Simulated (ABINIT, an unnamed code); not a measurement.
## CsBr (Pm-3m): Raman and infrared activity

Aim: Raman and infrared lines of CsBr (Pm-3m).

Method: DFT LDA, scalar-relativistic, plane waves, PseudoDojo norm-conserving pseudopotentials, in ABINIT 10.8.3.

The database entry behind the starting cell differs from later determinations by our own check (0.1 to 0.3 % short, probably kX units), so it need not match the best structure at ambient conditions.

**1. Starting point**

The structure is cubic, space group Pm-3m (No. 221). The conventional cell has a = 4.140 Å, b = 4.140 Å, c = 4.140 Å, α = 90.00°, β = 90.00°, γ = 90.00°. Nearest to Cs lie 8 Br at 3.59 Å. Nearest to Br lie 8 Cs at 3.59 Å. Farther neighbours and most contacts between anions are not listed.

As a file:

```cif
data_structure
_symmetry_space_group_name_H-M 'P 1'
_symmetry_Int_Tables_number 1
_cell_length_a 4.1397
_cell_length_b 4.1397
_cell_length_c 4.1397
_cell_angle_alpha 90.000
_cell_angle_beta 90.000
_cell_angle_gamma 90.000
_cell_volume 70.94
loop_
_atom_site_label
_atom_site_type_symbol
_atom_site_fract_x
_atom_site_fract_y
_atom_site_fract_z
_atom_site_occupancy
Cs1 Cs 0.00000 0.00000 0.00000 1
Br2 Br 0.50000 0.50000 0.50000 1
```

**2. Relaxing the cell and atoms**

The harmonic expansion needs vanishing forces, and a free crystal bears no stress, so cell and atoms are brought to rest. Stress is more sensitive to the basis than forces are: the last 3 Ha under the cutoff are smoothed with ecutsm, and the cutoff is raised above that of the later runs.

The starting cell comes from a relaxation made beforehand in the unnamed code (LDA, PseudoDojo NC).

relax.abi

```
# relaxation
ionmov 2
optcell 2
dilatmx 1.08
ntime 40
tolmxf 1.0d-05
tolvrs 1.0d-14
prtwf 0
prtden 0
chksymtnons 0

# basis, mesh and filling
ecut 24.0
ecutsm 3.0
ngkpt 6 6 6
nshiftk 1
shiftk 0.0 0.0 0.0
istwfk *1
occopt 1
nband 8
nstep 100
diemac 9.0
prtebands 0
prtgsr 0

# cell and atoms
acell 3*1.0 Angstrom
rprim 
    4.139740315 0.0 0.0
    0.0 4.139740315 0.0
    0.0 0.0 4.139740315
ntypat 2
znucl 55 35
natom 2
typat 1 2
xred 
    0.0 0.0 0.0
    0.5 0.5 0.5
pp_dirpath "./pseudo"
pseudos "Cs.upf, Br.upf"
```

The run is started by

```console
> OMP_NUM_THREADS=1 mpirun -n 2 abinit relax.abi > relax.log
```

Numbers of over 12 decimals in the logs are rounded to 6 here.

relax.abo, the main output file:

```text
[banners, grids, parts of the stress and lines that vanish by symmetry left out]
- input  file    -> relax.abi
- output file    -> relax.abo
- root for input  files -> relaxi
[...]
Symmetries : space group Pm -3 m (#221); Bravais cP (primitive cubic)
[...]
mpw =        3448          nfft =       64000          nkpt =          20
[...]
== DATASET  1 ==================================================================
[...]
cutoff_energies: {ecut:  24.0, pawecutdg:  -1.0, }
[...]
ETOT  1  -39.342824124045    -3.934E+01 1.081E-02 7.435E+01
 ETOT  2  -39.355271232063    -1.245E-02 9.662E-06 1.711E+00
 ETOT  3  -39.355667928241    -3.967E-04 3.619E-06 3.313E-01
 ETOT  4  -39.355699759151    -3.183E-05 6.448E-07 1.377E-03
 ETOT  5  -39.355699860745    -1.016E-07 1.459E-08 2.034E-05
[...]
At SCF step   13       vres2   =  2.97E-15 < tolvrs=  1.00E-14 =>converged.
[...]
sigma(1 1)=  9.07976477E-07  sigma(3 2)=  0.00000000E+00
  sigma(2 2)=  9.07976477E-07  sigma(3 1)=  0.00000000E+00
  sigma(3 3)=  9.07976477E-07  sigma(2 1)=  0.00000000E+00
[...]
convergence: {deltae:  1.421E-14, res2:  2.969E-15, residm:  4.211E-18, diffor: null, }
etotal    :  -3.93556999E+01
[...]
ETOT  1  -39.355699894630    -3.936E+01 2.770E-11 2.067E-05
[...]
At SCF step    8       vres2   =  6.21E-16 < tolvrs=  1.00E-14 =>converged.
[...]
sigma(1 1)=  8.49527638E-07  sigma(3 2)=  0.00000000E+00
  sigma(2 2)=  8.49527638E-07  sigma(3 1)=  0.00000000E+00
  sigma(3 3)=  8.49527638E-07  sigma(2 1)=  0.00000000E+00
[...]
convergence: {deltae:  1.634E-13, res2:  6.215E-16, residm:  2.488E-18, diffor: null, }
etotal    :  -3.93556999E+01
[...]
ETOT  1  -39.355699295933    -3.936E+01 8.638E-08 4.348E-03
[...]
ETOT  9  -39.355700139707     6.821E-13 3.103E-17 1.630E-14
 ETOT 10  -39.355700139706     3.268E-13 2.146E-18 1.956E-15
 At SCF step   10       vres2   =  1.96E-15 < tolvrs=  1.00E-14 =>converged.
[...]
sigma(1 1)= -1.85038564E-09  sigma(3 2)=  0.00000000E+00
  sigma(2 2)= -1.85038564E-09  sigma(3 1)=  0.00000000E+00
  sigma(3 3)= -1.85038564E-09  sigma(2 1)=  0.00000000E+00
[...]
convergence: {deltae:  3.268E-13, res2:  1.956E-15, residm:  2.146E-18, diffor: null, }
etotal    :  -3.93557001E+01
[...]
At Broyd/MD step   3, gradients are converged :
[...]
sigma(1 1)= -1.85038564E-09  sigma(3 2)=  0.00000000E+00
  sigma(2 2)= -1.85038564E-09  sigma(3 1)=  0.00000000E+00
  sigma(3 3)= -1.85038564E-09  sigma(2 1)=  0.00000000E+00
[...]
- sigma(1 1)= -5.44402251E-05  sigma(3 2)=  0.00000000E+00
- sigma(2 2)= -5.44402251E-05  sigma(3 1)=  0.00000000E+00
- sigma(3 3)= -5.44402250E-05  sigma(2 1)=  0.00000000E+00
[...]
fcart     -0.0000000000E+00 -0.0000000000E+00 -0.0000000000E+00
           strten     -1.8503856394E-09 -1.8503856403E-09 -1.8503856390E-09
================================================================================

[key lines of the parts left out:]
pressure_GPa:   5.4440E-05
Total energy (etotal) [Ha]= -3.93557001397064E+01
```

Wall time 48 s (2 MPI ranks of Arm Neoverse N1, shared host).

Little changed from the start: no atom moved by 0.005 Å and no cell edge by 0.1 %.

Read from the output:

```yaml
volume_per_atom: 35.43 Å³
pressure: 5.44e-5 GPa
```

**3. Ground state**

First-order wavefunctions inherit every error of the ground state, hence the very tight tolvrs. The mesh is shifted off Γ, since shifted meshes converge sums over the zone faster.

gs.abi

```
# ground state
tolvrs 1.0d-16
prtden 1
prtwf 1

# basis, mesh and filling
ecut 18.0
ngkpt 6 6 6
nshiftk 1
shiftk 0.5 0.5 0.5
istwfk *1
occopt 1
nband 8
nstep 100
diemac 9.0
prtebands 0
prtgsr 0

# cell and atoms
acell 3*1.0 Angstrom
rprim 
    4.137990664 0.0 0.0
    0.0 4.137990664 0.0
    0.0 0.0 4.137990664
ntypat 2
znucl 55 35
natom 2
typat 1 2
xred 
    0.0 0.0 0.0
    0.5 0.5 0.5
pp_dirpath "./pseudo"
pseudos "Cs.upf, Br.upf"
```

The run is started by

```console
> OMP_NUM_THREADS=1 mpirun -n 2 abinit gs.abi > gs.log
```

gs.abo, the main output file:

```text
[banners, grids, parts of the stress and lines that vanish by symmetry left out]
- input  file    -> gs.abi
- output file    -> gs.abo
- root for input  files -> gsi
[...]
Symmetries : space group Pm -3 m (#221); Bravais cP (primitive cubic)
[...]
mpw =        1761          nfft =       27000          nkpt =          10
[...]
== DATASET  1 ==================================================================
[...]
cutoff_energies: {ecut:  18.0, pawecutdg:  -1.0, }
[...]
ETOT  1  -39.339805474767    -3.934E+01 1.794E-02 3.102E+01
 ETOT  2  -39.354744550437    -1.494E-02 4.359E-06 6.323E-01
 ETOT  3  -39.355091390958    -3.468E-04 2.779E-06 1.462E-01
 ETOT  4  -39.355125732773    -3.434E-05 5.817E-07 5.594E-04
 ETOT  5  -39.355125825182    -9.241E-08 2.969E-09 1.154E-05
[...]
ETOT 12  -39.355125828130     1.279E-13 7.243E-19 2.363E-16
 ETOT 13  -39.355125828130     3.979E-13 3.248E-20 2.363E-17
 At SCF step   13       vres2   =  2.36E-17 < tolvrs=  1.00E-16 =>converged.
[...]
sigma(1 1)=  8.85422729E-06  sigma(3 2)=  0.00000000E+00
  sigma(2 2)=  8.85422729E-06  sigma(3 1)=  0.00000000E+00
  sigma(3 3)=  8.85422729E-06  sigma(2 1)=  0.00000000E+00
[...]
convergence: {deltae:  3.979E-13, res2:  2.363E-17, residm:  3.248E-20, diffor: null, }
etotal    :  -3.93551258E+01
[...]
sigma(1 1)=  8.85422729E-06  sigma(3 2)=  0.00000000E+00
  sigma(2 2)=  8.85422729E-06  sigma(3 1)=  0.00000000E+00
  sigma(3 3)=  8.85422729E-06  sigma(2 1)=  0.00000000E+00
[...]
- sigma(1 1)=  2.60500360E-01  sigma(3 2)=  0.00000000E+00
- sigma(2 2)=  2.60500360E-01  sigma(3 1)=  0.00000000E+00
- sigma(3 3)=  2.60500360E-01  sigma(2 1)=  0.00000000E+00
[...]
fcart     -0.0000000000E+00 -0.0000000000E+00 -0.0000000000E+00
           strten      8.8542272859E-06  8.8542272859E-06  8.8542272859E-06
================================================================================

[key lines of the parts left out:]
pressure_GPa:  -2.6050E-01
```

Wall time 7.9 s (2 MPI ranks); 16 s of CPU time.

This step gave:

```yaml
pressure: -0.2605 GPa
```

The cell stands at -0.26 GPa: the relaxation ran with a smoothed and higher cutoff and on another k mesh.

**4. The gap at rest**

Empty bands on the ground state's density check that the gap assumed so far is there in this cell.

gap.abi

```
# empty bands on the ground state's density
iscf -2
getden_filepath "gso_DEN"
tolwfr 1.0d-12
nbdbuf 2
prtwf 0

# basis, mesh and filling
ecut 18.0
ngkpt 6 6 6
nshiftk 1
shiftk 0.0 0.0 0.0
istwfk *1
occopt 1
nband 12
nstep 100
diemac 9.0
prtebands 0
prtgsr 0

# cell and atoms
acell 3*1.0 Angstrom
rprim 
    4.137990664 0.0 0.0
    0.0 4.137990664 0.0
    0.0 0.0 4.137990664
ntypat 2
znucl 55 35
natom 2
typat 1 2
xred 
    0.0 0.0 0.0
    0.5 0.5 0.5
pp_dirpath "./pseudo"
pseudos "Cs.upf, Br.upf"
```

The run is started by

```console
> OMP_NUM_THREADS=1 mpirun -n 2 abinit gap.abi > gap.log
```

gap.abo, the main output file:

```text
[banners, grids, parts of the stress and lines that vanish by symmetry left out]
- input  file    -> gap.abi
- output file    -> gap.abo
- root for input  files -> gapi
[...]
Symmetries : space group Pm -3 m (#221); Bravais cP (primitive cubic)
[...]
mpw =        1775          nfft =       27000          nkpt =          20
[...]
== DATASET  1 ==================================================================
[...]
cutoff_energies: {ecut:  18.0, pawecutdg:  -1.0, }
[...]
-outvars: echo values of variables after computation
            acell      1.8897261259E+00  1.8897261259E+00  1.8897261259E+00 Bohr
================================================================================
```

It took 12 s on 2 MPI ranks.

This step gave:

| Quantity | Value |
| --- | --- |
| gap on the k-mesh | 4.530 eV |

In this cell the gap on the mesh is 4.5 eV, direct, so fixed occupations hold.

**5. Zone-centre response**

The derivative of the wavefunctions by k comes first, since the response to a field is built on it; then the field and the displacements that symmetry doesn't supply are solved at q = 0. By the 2n+1 theorem the first-order wavefunctions also give third derivatives: Raman tensors and the non-linear susceptibility.

It reads the wavefunctions written in step 3.

dfpt_gamma.abi

```
ndtset 3

# common to the responses
getwfk_filepath "gso_WFK"
kptopt 2
nqpt 1
qpt 0.0 0.0 0.0
asr 0
chneut 0

# d/dk
rfelfd1 2
rfdir1 1 1 1
iscf1 -3
tolwfr1 1.0d-20

# displacements, field
rfphon2 1
rfatpol2 1 2
rfdir2 1 1 1
rfelfd2 3
getddk2 1
tolvrs2 1.0d-10
prepanl2 1
prtden2 1

# third order
optdriver3 5
getden_filepath3 "gso_DEN"
get1den3 2
get1wf3 2
getddk3 1
d3e_pert1_elfd3 1
d3e_pert1_phon3 1
d3e_pert1_atpol3 1 2
d3e_pert1_dir3 1 1 1
d3e_pert2_elfd3 1
d3e_pert2_dir3 1 1 1
d3e_pert3_elfd3 1
d3e_pert3_dir3 1 1 1
usepead3 1
tolvrs3 1.0d-10

# basis, mesh and filling
ecut 18.0
ngkpt 6 6 6
nshiftk 1
shiftk 0.5 0.5 0.5
istwfk *1
occopt 1
nband 8
nstep 100
diemac 9.0
prtebands 0
prtgsr 0

# cell and atoms
acell 3*1.0 Angstrom
rprim 
    4.137990664 0.0 0.0
    0.0 4.137990664 0.0
    0.0 0.0 4.137990664
ntypat 2
znucl 55 35
natom 2
typat 1 2
xred 
    0.0 0.0 0.0
    0.5 0.5 0.5
pp_dirpath "./pseudo"
pseudos "Cs.upf, Br.upf"
```

The run is started by

```console
> OMP_NUM_THREADS=1 mpirun -n 2 abinit dfpt_gamma.abi > dfpt_gamma.log
```

dfpt_gamma.abo, the main output file:

```text
[banners, grids, parts of the stress and lines that vanish by symmetry left out]
- input  file    -> dfpt_gamma.abi
- output file    -> dfpt_gamma.abo
- root for input  files -> dfpt_gammai
[...]
DATASET    1 : space group Pm -3 m (#221); Bravais cP (primitive cubic)
[...]
nfft =       27000          nkpt =         108
[...]
DATASET    2 : space group Pm -3 m (#221); Bravais cP (primitive cubic)
[...]
nfft =       27000          nkpt =         108
[...]
DATASET    3 : space group Pm -3 m (#221); Bravais cP (primitive cubic)
[...]
mpw =        1761          nfft =       27000          nkpt =         108
[...]
== DATASET  1 ==================================================================
[...]
cutoff_energies: {ecut:  18.0, pawecutdg:  -1.0, }
[...]
- 35.00000   7.00000  180309                  znucl, zion, pspdat
[...]
Perturbation : derivative vs k along direction   1
[...]
-ETOT  1  -11.426680966941     -1.143E+01 3.065E-02 0.000E+00
 ETOT  2  -11.433967913746     -7.287E-03 2.405E-04 0.000E+00
 ETOT  3  -11.434101873574     -1.340E-04 5.709E-06 0.000E+00
 ETOT  4  -11.434105724693     -3.851E-06 2.364E-07 0.000E+00
 ETOT  5  -11.434105850196     -1.255E-07 7.786E-09 0.000E+00
[...]
At SCF step   14   max residual=  9.97E-21 < tolwfr=  1.00E-20 =>converged.
[...]
Perturbation : derivative vs k along direction   2
[...]
-ETOT  1  -11.426657459975     -1.143E+01 1.916E-02 0.000E+00
[...]
At SCF step   14   max residual=  9.97E-21 < tolwfr=  1.00E-20 =>converged.
[...]
Perturbation : derivative vs k along direction   3
[...]
-ETOT  1  -11.426680974691     -1.143E+01 3.065E-02 0.000E+00
[...]
At SCF step   14   max residual=  9.97E-21 < tolwfr=  1.00E-20 =>converged.
[...]
1        1       1.2118638508   -0.0000000000
     1        2       0.0000000000    0.0000000000
     1        3       0.0000000000    0.0000000000
     2        1       0.0000000000    0.0000000000
     2        2       1.2118638507   -0.0000000000
     2        3       0.0000000000    0.0000000000
     3        1       0.0000000000    0.0000000000
     3        2       0.0000000000    0.0000000000
     3        3       1.2118638507   -0.0000000000
[...]
== DATASET  2 ==================================================================
[...]
cutoff_energies: {ecut:  18.0, pawecutdg:  -1.0, }
[...]
Perturbation : displacement of atom   1   along direction   1
[...]
-ETOT  1   1.099149     -5.809E+02 2.503E+00 2.408E+01
[...]
At SCF step   10       vres2   =  3.86E-12 < tolvrs=  1.00E-10 =>converged.
[...]
Perturbation : displacement of atom   2   along direction   1
[...]
-ETOT  1   1.032692     -5.291E+02 1.108E+00 2.908E+02
[...]
At SCF step   11       vres2   =  2.00E-12 < tolvrs=  1.00E-10 =>converged.
[...]
Perturbation : homogeneous electric field along direction   1
[...]
-ETOT  1  -51.097951881584     -5.110E+01 4.198E-01 6.761E+03
[...]
At SCF step   10       vres2   =  5.43E-11 < tolvrs=  1.00E-10 =>converged.
[...]
Perturbation : homogeneous electric field along direction   2
[...]
-ETOT  1  -51.093695160157     -5.109E+01 2.533E-01 6.762E+03
[...]
At SCF step   10       vres2   =  4.86E-11 < tolvrs=  1.00E-10 =>converged.
[...]
Perturbation : homogeneous electric field along direction   3
[...]
-ETOT  1  -51.097952073105     -5.110E+01 4.198E-01 6.761E+03
[...]
ETOT  9  -58.513455376748     -2.676E-10 1.736E-11 1.115E-08
 ETOT 10  -58.513455376768     -2.037E-11 4.488E-13 5.450E-11
 At SCF step   10       vres2   =  5.45E-11 < tolvrs=  1.00E-10 =>converged.
[...]
Dielectric tensor, in cartesian coordinates,
[...]
1    4   1    4         3.3818669289        -0.0000000000
   1    4   2    4        -0.0000000000        -0.0000000000
   1    4   3    4        -0.0000000000        -0.0000000000
   2    4   1    4        -0.0000000000        -0.0000000000
   2    4   2    4         3.3818669289        -0.0000000000
   2    4   3    4        -0.0000000000        -0.0000000000
   3    4   1    4        -0.0000000000        -0.0000000000
   3    4   2    4        -0.0000000000        -0.0000000000
   3    4   3    4         3.3818669289        -0.0000000000
  Effective charges, in cartesian coordinates,
[...]
1    1   1    4         1.3307179799         0.0000000000
   2    1   1    4         0.0000000000         0.0000000000
   3    1   1    4         0.0000000000         0.0000000000
   1    2   1    4        -1.3308969530         0.0000000000
   2    2   1    4         0.0000000000         0.0000000000
[...]
Effective charges, in cartesian coordinates,
[...]
2    4   1    2         0.0000000000         0.0000000000
   3    4   1    2         0.0000000000         0.0000000000
   1    4   2    2         0.0000000000         0.0000000000
   2    4   2    2        -1.3308970078         0.0000000000
   3    4   2    2         0.0000000000         0.0000000000
   1    4   3    2         0.0000000000         0.0000000000
   2    4   3    2         0.0000000000         0.0000000000
   3    4   3    2        -1.3308970078         0.0000000000
  Phonon wavevector (reduced coordinates) :  0.00000  0.00000  0.00000
 Phonon energies in Hartree :
[...]
Phonon frequencies in cm-1    :
-  1.357944E-01  1.357948E-01  1.357957E-01  8.118627E+01  8.118627E+01
-  8.118627E+01
  Phonon at Gamma, with non-analyticity in the
[...]
Phonon energies in Hartree :
[...]
Phonon frequencies in cm-1    :
-  1.357944E-01  1.357948E-01  1.358444E-01  8.118627E+01  8.118627E+01
-  1.178110E+02
  Phonon at Gamma, with non-analyticity in the
[...]
Phonon energies in Hartree :
[...]
Phonon frequencies in cm-1    :
-  1.357944E-01  1.357957E-01  1.358434E-01  8.118627E+01  8.118627E+01
-  1.178110E+02
  Phonon at Gamma, with non-analyticity in the
[...]
Phonon energies in Hartree :
[...]
Phonon frequencies in cm-1    :
-  1.357948E-01  1.357957E-01  1.358431E-01  8.118627E+01  8.118627E+01
-  1.178110E+02
[...]
== DATASET  3 ==================================================================
[...]
cutoff_energies: {ecut:  18.0, pawecutdg:  -1.0, }
[...]
1          1       -0.000000000       -0.000000000       -0.000000000
[...]
1          2       -0.000000000       -0.000000000       -0.000000000
[...]
1          3       -0.000000000       -0.000000000       -0.000000000
[...]
2          1       -0.000000000       -0.000000000       -0.000000000
[...]
2          2       -0.000000000       -0.000000000       -0.000000000
[...]
2          3       -0.000000000       -0.000000000       -0.000000000
[...]
strten2     0.0000000000E+00  0.0000000000E+00  0.0000000000E+00
           strten3     0.0000000000E+00  0.0000000000E+00  0.0000000000E+00
================================================================================
```

Elapsed: 5.7 min, on 2 MPI ranks.

Numbers from this step:

```yaml
miss_of_the_charge_sum_rule: 1.79e-4 e
largest_acoustic_frequency_at_the_zone_centre_before_the_sum_rule: 0.14 cm⁻¹
highest_optical_zone_centre_mode_no_lo_to_term: 81.19 cm⁻¹
lowest_optical_zone_centre_mode: 81.19 cm⁻¹
mean_high_frequency_dielectric_constant: 3.382
largest_born_charge_in_size_third_of_the_trace: 1.331 e
```

Born charge (rows field, columns displacement), before the sum rule (e), principal values of the symmetric part by kind of site:

| atom | atoms with these values | low | middle | high | mean |
| --- | --- | --- | --- | --- | --- |
| Cs1 | 1 | 1.33 | 1.33 | 1.33 | 1.33 |
| Br2 | 1 | -1.33 | -1.33 | -1.33 | -1.33 |

In full for Cs1:

```
1.33 0.00 0.00
0.00 1.33 0.00
0.00 0.00 1.33
```

High-frequency dielectric tensor:

```
3.38 0.00 0.00
0.00 3.38 0.00
0.00 0.00 3.38
```

The acoustic modes at Γ come out as far as 0.1 cm⁻¹ from zero, where they should vanish, a small numerical error; the Born charges miss their sum rule by 1.8e-4 e, which is good.

[end of part 1 of 2]

[Host names and launcher messages were left out of these logs when they were recorded.]

[Logs are printed without paths, hosts, clocks, repeated set-up lines and the standing remarks that a program may print on its own settings, such as how far it seeks lower states.]

[Hosts, paths, dates, database ids (printed as entryN), source tags and the programs' standing remarks are cut or masked in the printed files.]
